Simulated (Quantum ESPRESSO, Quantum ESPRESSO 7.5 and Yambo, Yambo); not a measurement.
# BN (R3m): Bethe-Salpeter spectra with Yambo

Aim: follow the lowest exciton of BN (R3m) as the mesh is refined.

Calculated with Quantum ESPRESSO 7.5 and Yambo 5.3.0; LDA and many-body steps on it, plane waves.

**1. Starting point**

The structure is trigonal, space group R3m (No. 160). The conventional cell has a = 2.502 Å, b = 2.502 Å, c = 10.119 Å, α = 90.00°, β = 90.00°, γ = 120.00°. Nearest to B lie 3 N at 1.44 Å. Nearest to N lie 3 B at 1.44 Å. Farther neighbours and most contacts between anions are not listed.

The cell and positions are those that the Materials Project relaxed with its own functionals (PBE, PBE+U or r2SCAN), kept fixed. This is not the form that BN usually takes at ambient conditions.

**2. Empty states on the mesh, 4×4×4 mesh, 45 bands**

This step: Quantum ESPRESSO 7.5; DFT, LDA, plane waves, norm-conserving pseudopotentials.

The sums over transitions need many empty states on a uniform mesh; this step solves for them.

Input file pw.in:

```
&control
  calculation = 'nscf'
  prefix = 'x'
  outdir = 'o'
  pseudo_dir = 'pseudo'
/
&system
  ibrav = 0
  nat = 2
  ntyp = 2
  ecutwfc = 72.0
  nbnd = 45
  force_symmorphic = .true.
/
&electrons
  conv_thr = 1e-9
  electron_maxstep = 80
  diago_full_acc = .true.
  diago_thr_init = 5e-6
/
ATOMIC_SPECIES
  B 10.81 B.upf
  N 14.007 N.upf
CELL_PARAMETERS angstrom
  1.2511217832 0.7223354983 3.3729344033
  -1.2511217832 0.7223354983 3.3729344033
  0.0000000000 -1.4446709967 3.3729344033
ATOMIC_POSITIONS crystal
  B 0.9996712000 0.9996712000 0.9996712000
  N 0.3327618000 0.3327618000 0.3327618000
K_POINTS automatic
  4 4 4 0 0 0
```

Command:

```bash
OMP_NUM_THREADS=1 mpirun -n 8 pw.x -nk 4 -in pw.in > pw.out
```

What it wrote:

```text
Program PWSCF v.7.5 starts

     This program is part of the open-source Quantum ESPRESSO suite
     for quantum simulation of materials; please cite
         "P. Giannozzi et al., J. Phys.:Condens. Matter 21 395502 (2009);
         "P. Giannozzi et al., J. Phys.:Condens. Matter 29 465901 (2017);
         "P. Giannozzi et al., J. Chem. Phys. 152 154105 (2020);
     in publications or presentations arising from this work. More details at

     Atomic positions and unit cell read from directory:
     o/x.save/

     Message from routine setup:
[...]
k = 0.0000 0.8466-0.1813 (  1278 PWs)   bands (ev):

[...]
60.4283  61.7509  63.0058  64.5756  64.5760  65.4323  68.4749  69.3080
    73.2496  73.8659  74.0089  81.2987  82.0354  85.5077  87.1681  90.2624
    92.8354  93.1100  93.6690  94.1316  96.5691

          k =-0.3666-0.2117 0.1813 (  1281 PWs)   bands (ev):

     [... further k-points ...]

     highest occupied, lowest unoccupied level (ev):     3.7217    8.4011

     XML data file, pseudopotentials, collected wavefunctions

=------------------------------------------------------------------------------=
   JOB DONE.
=------------------------------------------------------------------------------=
```

It took 2 s on 8 MPI ranks of AMD EPYC 7B13 (Zen 3), shared host; peak memory 0.05 GiB.

This step gave:

| Item | Value |
| --- | --- |
| gap | 4.679 eV |
| k of the valence top | 0, 0.25, -0.25 |
| k of the conduction bottom | 0, -0.5, -0.5 |
| least direct gap | 5.326 eV |
| k points computed | 13 |
| lowest point of the top converged band, above the valence top | 86.0776 eV |

On this mesh the gap is 4.679 eV.

The density comes from a self-consistent run that is not shown.

**3. Conversion and set-up**

This step: Yambo 5.3.0; conversion and set-up on LDA, plane waves, norm-conserving pseudopotentials.

The states are converted to the many-body program's format and the q mesh is built.

Command:

```bash
(cd o/x.save; p2y > p2y.log; mv SAVE ../..); yambo > setup.log
```

What it wrote:

```text
 Yambo, version 5.3.0

 [02] CORE Variables Setup
 =========================

  [02.01] Unit cells
  ==================

  Cell kind             :  Unknown
  Atoms in the cell     :  B  N
  number of B  atoms    :  1
  number of N  atoms    :  1

  List of atomic masses
  Mass of B     :  10.81000
  Mass of N     :  14.00700

  List of atomic coordinates    : [cc]
  B1       :  0.16754E-15 -0.18891E-09   19.115      order 1
  N1       :  0.64122E-17 -0.62883E-10   6.3630      order 2

  Alat factors          :  6.373922  6.373922  6.373922 [a.u.]
[...]
Q [ 1]         [rlu]:  0.000000  0.000000  0.000000
 Q [ 2]         [rlu]:  0.64057E-17  0.64057E-17  0.25000
 Q [ 3]         [rlu]: -0.12811E-16 -0.12811E-16 -0.50000
[...]
Q [ 8]         [rlu]:  0.250000  0.250000  0.250000
 Q [ 9]         [rlu]:  0.250000  0.250000  0.500000
 Q [10]         [rlu]:  0.250000  0.250000 -0.250000
 Q [11]         [rlu]:  0.250000  0.500000  0.500000
 Q [12]         [rlu]:  0.250000  0.500000  0.750000
 Q [13]         [rlu]: -0.500000 -0.500000 -0.500000

  [03.01] X indexes
  =================

   [03.01.01] Sigma indexes
   ========================

 [06] Game Over & Game summary
```

**4. Screening and self-energy, 4×4×4 mesh, 45 bands, screening to 163.3 eV**

Now the one-shot GW correction: screening in the RPA, then the self-energy of the levels asked for.

This step: G0W0 on LDA, plane waves, norm-conserving pseudopotentials.

Input file gw1.in:

```
HF_and_locXC
gw0
dyson
ppa
em1d
rim_cut
RandQpts= 1000000
RandGvec= 1 RL
EXXRLvcs= 72 Ry
VXCRLvcs= 288 Ry
Chimod= "HARTREE"
% BndsRnXp
 1 | 45 |
%
NGsBlkXp= 12 Ry
% LongDrXp
 1 | 1 | 1 |
%
% GbndRnge
 1 | 45 |
%
DysSolver= "n"
ExtendOut
PPAPntXp= 27.21138 eV
% QPkrange
 6 | 6 | 3 | 6 |
 7 | 7 | 3 | 6 |
 1 | 1 | 3 | 6 |
%
```

Command:

```bash
OMP_NUM_THREADS=1 mpirun -n 8 yambo -F gw1.in -J gw1 -C gw1 > gw1.log
```

What it wrote:

```text
 Yambo, version 5.3.0

 [02] CORE Variables Setup
 =========================

  [... cell, symmetries and grids as in the set-up ...]

  [02.05] Energies & Occupations
  ==============================

  [X] === General ===
  [X] Electronic Temperature                        :  0.000000  0.000000 [eV K]
  [X] Bosonic    Temperature                        :  0.000000  0.000000 [eV K]
  [X] Finite Temperature mode                       : no
  [X] El. density                                   :  0.43741E+24 [cm-3]
[...]
Sx RL components                                 :  1271

   QP @ state[ 1 ] K range                          :  1  1
   QP @ state[ 1 ] b range                          :   3   6
   QP @ state[ 2 ] K range                          :   6   7
   QP @ state[ 2 ] b range                          :   3   6
   GF energies kind                                 : Slater exchange(X)+Perdew & Wang(C)
   GF WF`s kind                                     : Slater exchange(X)+Perdew & Wang(C)
   Xs energies kind                                 : Slater exchange(X)+Perdew & Wang(C)
   Xs WF`s kind                                     : Slater exchange(X)+Perdew & Wang(C)

 [11] Game Over & Game summary
```

This step gave:

* G0W0 gap on the points computed: 6.414 eV
* starting gap on the mesh: 4.679 eV
* k of the valence top: 0, 0.25, -0.25
* k of the conduction bottom: 0, -0.5, -0.5
* least direct G0W0 gap on the computed points: 7.197 eV

The gap on the mesh goes from 4.68 eV to 6.41 eV, a correction of +1.73 eV.

The gap opens by 1.735 eV; the next steps shift the empty bands rigidly by 1.872 eV, the correction at the start's least direct gap.

**5. Empty states on the mesh, 4×4×4 mesh, 12 bands**

This step: Quantum ESPRESSO 7.5; DFT, LDA, plane waves, norm-conserving pseudopotentials.

pw.in, as its differences from that of step 2:

```diff
@@ -11,3 +11,3 @@
   ecutwfc = 72.0
-  nbnd = 45
+  nbnd = 12
   force_symmorphic = .true.
```

Command:

```bash
OMP_NUM_THREADS=1 mpirun -n 8 pw.x -nk 4 -in pw.in > pw.out
```

What it wrote:

```text
[banner, memory and clock lines left out]
Program PWSCF v.7.5 starts

     Atomic positions and unit cell read from directory:
     o/x.save/

     Message from routine setup:
     using ibrav=0 with symmetry is DISCOURAGED, use correct ibrav instead

     bravais-lattice index     =            0
     lattice parameter (alat)  =       6.9340  a.u.
     unit-cell volume          =     123.4225 (a.u.)^3
     number of atoms/cell      =            2
     number of atomic types    =            2
     number of electrons       =         8.00
[...]
-13.2855   0.0669   2.9699   2.9699   9.1529  15.9408  15.9408  17.2190
    19.1073  29.9463  31.7105  33.4097

          k =-0.0000-0.4233 0.0907 (  1278 PWs)   bands (ev):

   -12.0915  -0.7770   1.3505   1.3741  11.1917  13.8701  15.6712  20.3890
    21.5236  25.0074  28.1328  30.6371

          k = 0.0000 0.8466-0.1813 (  1278 PWs)   bands (ev):

   -10.0570  -4.6302   0.1682   3.6665   9.4443  14.2346  17.0014  18.9995
    23.9701  25.9878  26.0638  28.2838

          k =-0.3666-0.2117 0.1813 (  1281 PWs)   bands (ev):

     [... further k-points ...]

     highest occupied, lowest unoccupied level (ev):     3.7217    8.4011

     XML data file, pseudopotentials, collected wavefunctions
```

Run time: 1.4 s. Hardware: 8 MPI ranks; peak memory 0.05 GiB; 9.4 s of CPU time.

This step gave:

| Property | Result |
| --- | --- |
| gap | 4.679 eV |
| k of the valence top | 0, 0.25, -0.25 |
| k of the conduction bottom | 0, -0.5, -0.5 |
| least direct gap | 5.326 eV |
| k points computed | 13 |
| lowest point of the top converged band, above the valence top | 24.56 eV |

On this mesh the gap is 4.679 eV.

**6. Conversion and set-up**

This step: Yambo 5.3.0; conversion and set-up on LDA, plane waves, norm-conserving pseudopotentials.

Command:

```bash
(cd o/x.save; p2y > p2y.log; mv SAVE ../..); yambo > setup.log
```

What it wrote:

```text
 Yambo, version 5.3.0

 [02] CORE Variables Setup
 =========================

  [02.01] Unit cells
  ==================

  Cell kind             :  Unknown
  Atoms in the cell     :  B  N
  number of B  atoms    :  1
  number of N  atoms    :  1

  List of atomic masses
  Mass of B     :  10.81000
  Mass of N     :  14.00700

  List of atomic coordinates    : [cc]
  B1       :  0.16754E-15 -0.18891E-09   19.115      order 1
  N1       :  0.64122E-17 -0.62883E-10   6.3630      order 2

  Alat factors          :  6.373922  6.373922  6.373922 [a.u.]
[...]
Q [ 1]         [rlu]:  0.000000  0.000000  0.000000
 Q [ 2]         [rlu]:  0.64057E-17  0.64057E-17  0.25000
 Q [ 3]         [rlu]: -0.12811E-16 -0.12811E-16 -0.50000
[...]
Q [ 8]         [rlu]:  0.250000  0.250000  0.250000
 Q [ 9]         [rlu]:  0.250000  0.250000  0.500000
 Q [10]         [rlu]:  0.250000  0.250000 -0.250000
 Q [11]         [rlu]:  0.250000  0.500000  0.500000
 Q [12]         [rlu]:  0.250000  0.500000  0.750000
 Q [13]         [rlu]: -0.500000 -0.500000 -0.500000

  [03.01] X indexes
  =================

   [03.01.01] Sigma indexes
   ========================

 [06] Game Over & Game summary
```

[end of part 1 of 5]

[Paths, hosts, dates, memory and timing lines, banners, echoed tables and standing remarks are left out of the program output.]

[Logs are printed without paths, hosts, clocks, repeated set-up lines and the standing remarks that a program may print on its own settings, such as how far it seeks lower states.]

[Runs of the session that timed out or met a known fault of the program may be left out.]

[Hosts, paths, dates, database ids (printed as entryN), source tags and the programs' standing remarks are cut or masked in the printed files.]
